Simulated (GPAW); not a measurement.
An input for GPAW 26.7.0 (PbI2 (P-3m1)):

```python
import json
import numpy as np
from gpaw.mpi import world
from gpaw import GPAW

calc = GPAW('gs.gpw').fixed_density(kpts={'size': (6, 6, 4), 'gamma': True},
    nbands=193,
    convergence={'bands': 166},
    txt='nscf.txt')
calc.write('full.gpw', mode='all')
res = {}
kpts = calc.get_ibz_k_points()
res['kpts'] = kpts
res['eigenvalues'] = [calc.get_eigenvalues(kpt=k) for k in range(len(kpts))]
res['n_electrons'] = calc.get_number_of_electrons()

if world.rank == 0:
    with open('result.json', 'w') as f:
        json.dump(res, f, default=lambda x: x.tolist())
```

```sh
mpirun -n 8 gpaw python run.py
```

The stored states that it reads are on a 6×6×4 mesh. Symmetry: P-3m1, No. 164, trigonal system. Conventional cell: a = 4.555 Å, b = 4.555 Å, c = 6.977 Å, α = 90.00°, β = 90.00°, γ = 120.00°. Nearest to Pb lie 6 I at 3.21 Å. Nearest to I lie 3 Pb at 3.21 Å. Farther neighbours and most contacts between anions are not listed.

Question: Estimate wall time and host memory on 8 MPI ranks of AMD EPYC 9R45, shared host.

It took 30 s; on shared hardware allow 15 s to 61 s. Peak host memory was 1.9 GiB.

[Paths, hosts, dates, memory and timing lines, banners, echoed tables and standing remarks are left out of the program output.]

[Logs are printed without paths, hosts, clocks, repeated set-up lines and the standing remarks that a program may print on its own settings, such as how far it seeks lower states.]

[Runs of the session that timed out or met a known fault of the program may be left out.]

[Hosts, paths, dates, database ids (printed as entryN), source tags and the programs' standing remarks are cut or masked in the printed files.]
